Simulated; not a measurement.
# Temperature coefficient and transport Debye temperature of LaSi₃Ir from its computed phonon-limited resistivity

## What is wanted

A group that measures LaSi₃Ir or passes current through it needs a temperature coefficient, to bring resistances taken on different days to a common temperature. It also needs a rule for temperatures between and just outside the computed ones. Five resistivities from 300 to 800 K are fitted for the tetragonal I4mm phase, each a mean over the axes. A sixth, at 200 K, is held back to test the rule.

All resistivities are computed with an electronic-structure code from density-functional theory (PBEsol) and contain scattering by phonons only. Starting structures of one or more of the runs came from the Crystallography Open Database.

## The law and its assumptions

The variational solution of the Boltzmann equation, with electronic properties taken as constant within k_BT of the Fermi level, gives

ρ ∝ T ∫ (dω/ω) α²F_tr(ω) [(x/2)/sinh(x/2)]², x = ħω/k_BT

Here α²F_tr is the phonon spectrum weighted by how strongly each mode degrades the current. At high temperature x is small and the bracket becomes

[(x/2)/sinh(x/2)]² = 1 − x²/12 + x⁴/240 − …

Keeping the first two terms leaves

ρ = AT[1 − μ₂/(12T²)]

where μ₂ is the mean of (ħω/k_B)² under the weight α²F_tr/ω. The Bloch-Grüneisen spectrum, α²F_tr ∝ ω⁴ up to a cut-off θ_R, makes that weight ω³, so that μ₂ = (2/3)θ_R² and

ρ = AT[1 − θ_R²/(18T²)]

Division by T makes this a straight line. With ρ in µΩ cm and T in K, let Y = 10³ρ/T and X = 10⁶/T². Then Y = a + bX, with

a = 10³A, b = −10³Aθ_R²/(18×10⁶)

| quantity | symbol | value | unit | origin |
| --- | --- | --- | --- | --- |
| withheld temperature | T^* | 200 | K | setting of the series |
| resistivity at 300 K (from the table) | ρ_1 | 24.94 | µΩ cm | computed [1] |
| resistivity at 400 K (from the table) | ρ_2 | 34.56 | µΩ cm | computed [1] |

[1] Computed: unnamed code, DFT PBEsol, scalar-relativistic, plane waves, PAW.

## Fitting the line

In the table, u and w are X and Y less their means. The last two columns add up to S_xx and S_xy.

Fitted rows; u = X less its mean, w = Y less its mean; the sums of the last two columns are S_xx and S_xy (computed: unnamed code, DFT PBEsol, scalar-relativistic, plane waves, PAW):

| T (K) | ρ (µΩ cm) | X | Y | u | w | u² | u·w |
| --- | --- | --- | --- | --- | --- | --- | --- |
| 300 | 24.94 | 11.111 | 83.13 | 5.9708 | −3.956 | 35.650 | −23.620 |
| 400 | 34.56 | 6.250 | 86.40 | 1.1098 | −0.686 | 1.232 | −0.761 |
| 500 | 43.95 | 4.000 | 87.90 | −1.1402 | 0.814 | 1.300 | −0.928 |
| 600 | 53.22 | 2.778 | 88.70 | −2.3622 | 1.614 | 5.580 | −3.813 |
| 800 | 71.44 | 1.562 | 89.30 | −3.5782 | 2.214 | 12.804 | −7.922 |
| sum |  | 25.701 | 435.43 |  |  | 56.566 | −37.044 |
| mean |  | 5.1402 | 87.086 |  |  |  |  |

The least-squares slope is

b = S_xy/S_xx = −37.044/56.566 = −0.655

and the intercept is

a = Ȳ − bX̄ = 87.086 + 0.655 × 5.1402 = 90.453

Residuals of the line, Y less (intercept + slope × X) (arithmetic):

| X | Y | line | residual |
| --- | --- | --- | --- |
| 11.111 | 83.13 | 83.175 | −0.045 |
| 6.250 | 86.40 | 86.359 | 0.041 |
| 4.000 | 87.90 | 87.833 | 0.067 |
| 2.778 | 88.70 | 88.633 | 0.067 |
| 1.562 | 89.30 | 89.430 | −0.130 |

The scatter is the root of the sum of squared residuals divided by n − 2 = 3, which gives s = 0.099.

The residuals are not random: both end rows lie below the line and the middle rows above it. The omitted term x⁴/240 cannot be the cause. It is positive for any spectrum and would bend the points the other way. Two other effects are present in the full calculation. The density of states varies by more than a tenth within about 50 meV of the Fermi level, and the last refinement of the scattering mesh moved ρ by about 4 % at 300 K but by less than 2 % at 800 K. Either can bend the points; their shares are not separated here.

The transport Debye temperature follows from the ratio of slope to intercept:

θ_R = √(−18×10⁶ b/a) = √(18×10⁶ × 0.655/90.453) = 361 K

## The coefficient at 293 K

The fitted law gives the resistivity

ρ₂₉₃ = 293 × (90.453 − 0.655 × 10⁶/293²)/10³ = 24.27 µΩ cm

Written as ρ = AT + B/T, with B = 10³b, the law has the derivative A − B/T². Hence

α₂₉₃ = (90.453 + 0.655 × 10⁶/293²)/(10³ × 24.27) = 4.04×10⁻³ K⁻¹

This is nearly a fifth above 1/T, because the correction term lowers ρ and steepens its rise at the same time.

## The prediction for 200 K

At the withheld temperature X* = 10⁶/200² = 25.00, and the law gives

ρ* = 200 × (90.453 − 0.655 × 25.00)/10³ = 14.82 µΩ cm

A plain straight line in ρ against T, through the rows at 300 and 400 K, gives

ρ*_lin = 34.56 + (34.56 − 24.94)/(400 − 300) × (200 − 400) = 15.32 µΩ cm

The standard error of the predicted Y is

σ_pred = s√[1 + 1/n + (X* − X̄)²/S_xx] = 0.099 × √[1 + 1/5 + (25.00 − 5.1402)²/56.566] = 0.28

which at 200 K is about 0.06 µΩ cm in ρ.

The series has further members that took no part in the fit.

Further members of the series, neither fitted nor withheld (outside the range of the series, or beyond five rows) (computed: unnamed code, DFT PBEsol, scalar-relativistic, plane waves, PAW):

| T (K) | ρ (µΩ cm) |
| --- | --- |
| 20 | 0.02 |
| 50 | 0.89 |
| 80 | 2.93 |
| 100 | 4.67 |
| 150 | 9.67 |
| 273 | 22.28 |

They check the coefficient directly. Between 273 and 300 K the resistivity rises by (24.94 − 22.28)/(300 − 273), or about 0.099 µΩ cm per kelvin. Divided by ρ₂₉₃ this is about 4.1×10⁻³ K⁻¹, in agreement with the fit.

They also show where the law ends. Its two-term form turns negative below θ_R/√18, about 85 K, while the full calculation still gives 2.93 µΩ cm at 80 K. At 100 K it already yields only about half the computed value.

| step | symbol | value | unit |
| --- | --- | --- | --- |
| slope | b | −0.655 | – |
| intercept, 10³A | a | 90.453 | – |
| scatter about the line | s | 0.099 | – |
| transport Debye temperature | θ_R | 361 | K |
| resistivity at 293 K | ρ_293 | 24.27 | µΩ cm |
| temperature coefficient at 293 K | α_293 | 4.04 | 10⁻³/K |
| X at the withheld temperature | X^* | 25.00 | – |
| predicted resistivity, series | ρ^* | 14.82 | µΩ cm |
| predicted resistivity, straight line through the two nearest fitted rows | ρ^*_lin | 15.32 | µΩ cm |
| standard error of Y at the withheld row | σ_pred | 0.28 | – |

| quantity | this estimate | held against | unit | estimate less reference |
| --- | --- | --- | --- | --- |
| ρ at 200 K, series | 14.82 | 14.88 (a) | µΩ cm | −0.060 (−0.4 %) |
| the same, straight line | 15.32 | 14.88 (a) | µΩ cm | +0.44 (+3.0 %) |
| θ_R, against the Debye temperature of the second moment of the phonon spectrum | 361 | 456 (b) | K | −95.0 (−21 %) |

(a) Full calculation of the withheld temperature, by the program, DFT PBEsol, scalar-relativistic, plane waves, PAW.

(b) Full calculation, as in [1].

## How far the numbers can be trusted

**The 200 K value.** The reference belongs to the same computed series, so it tests the form of the law and not its agreement with nature. The law misses by slightly more than one standard error. The straight line is too high, as it must be: with B negative, ρ(T) is concave, and a chord continued downwards in temperature runs above the curve.

The closeness of the law's result is partly a cancellation. For the Bloch-Grüneisen spectrum the omitted term is θ_R⁴/(480T⁴), about 2 % of AT at 200 K, or some 0.4 µΩ cm. The fitted slope absorbs part of this; the rest makes the prediction too low. The low 800 K row acts against it by making the fitted line less steep, which raises the prediction at 200 K. The small miss is therefore no measure of the law's accuracy at lower temperatures.

**The coefficient.** For a perfect crystal, 4.0×10⁻³ K⁻¹ is the value to use. A temperature-independent error in the strength of scattering cancels from it, and a 10 % error in θ_R shifts it by only about 3 %. The resistivity itself has no such protection. The error of the scattering mesh changes with temperature, so it does not cancel fully from the coefficient either.

In a real sample, defects add a nearly constant resistivity ρ₀ and reduce the coefficient by the factor ρ/(ρ + ρ₀). A measurement at low temperature, above any superconducting transition, would supply ρ₀. Thermal expansion, absent from this fixed-volume harmonic calculation, softens the phonons and acts the other way. The direction of the current hardly matters for the coefficient: in the full calculation the resistivities along the two crystal axes differ by about 3 % at 300 K, but their relative rise with temperature is nearly the same. On the computational side, the first improvement is a denser scattering mesh, which would also show whether the bend at 800 K is real. The second is spin-orbit coupling, which splits the bands in this crystal without inversion symmetry and may matter with iridium present.

**The transport Debye temperature.** The 95 K between θ_R and the Debye temperature of the second moment is mostly a difference of definition. The two would coincide for an ideal Debye solid with the Bloch-Grüneisen spectrum. In LaSi₃Ir, light silicon vibrates beside heavy lanthanum and iridium. The high silicon modes raise the second moment of the whole spectrum, whereas the factor 1/ω in the transport weight favours the low modes. The full calculation bears this out: the second moment of its electron-phonon coupling spectrum, taken with the same factor 1/ω, corresponds to a cut-off of roughly 400 K, so the weighting accounts for more than half of the gap.

Truncating the expansion accounts for little. At the mean X of the fit, the omitted term flattens the slope by about 5 %, which lowers θ_R by some 10 K. The scattering mesh matters more: on the next coarser mesh, the resistivities at 300 and 800 K give a θ_R some 50 K higher. The value of 361 K is therefore a parameter for resistivity near and above room temperature and should not be used for the heat capacity.

Wall times in the study that this comes from, which may hold more runs than are used here (PBEsol, LaSi3Ir, 5 atoms, cutoff 420 eV), all on 1 × NVIDIA GB200 with 16 threads of Arm Neoverse V2, shared host:

| run | k-mesh | q-mesh | dense mesh | wall time |
| --- | --- | --- | --- | --- |
| cell relaxation | 8×8×8 | – | – | 5.3 s |
| cell relaxation | 10×10×10 | – | – | 4.3 s |
| DFPT phonons and electron-phonon coupling | 12×12×12 | 4×4×4 | 20×20×20 | 4.3 min |
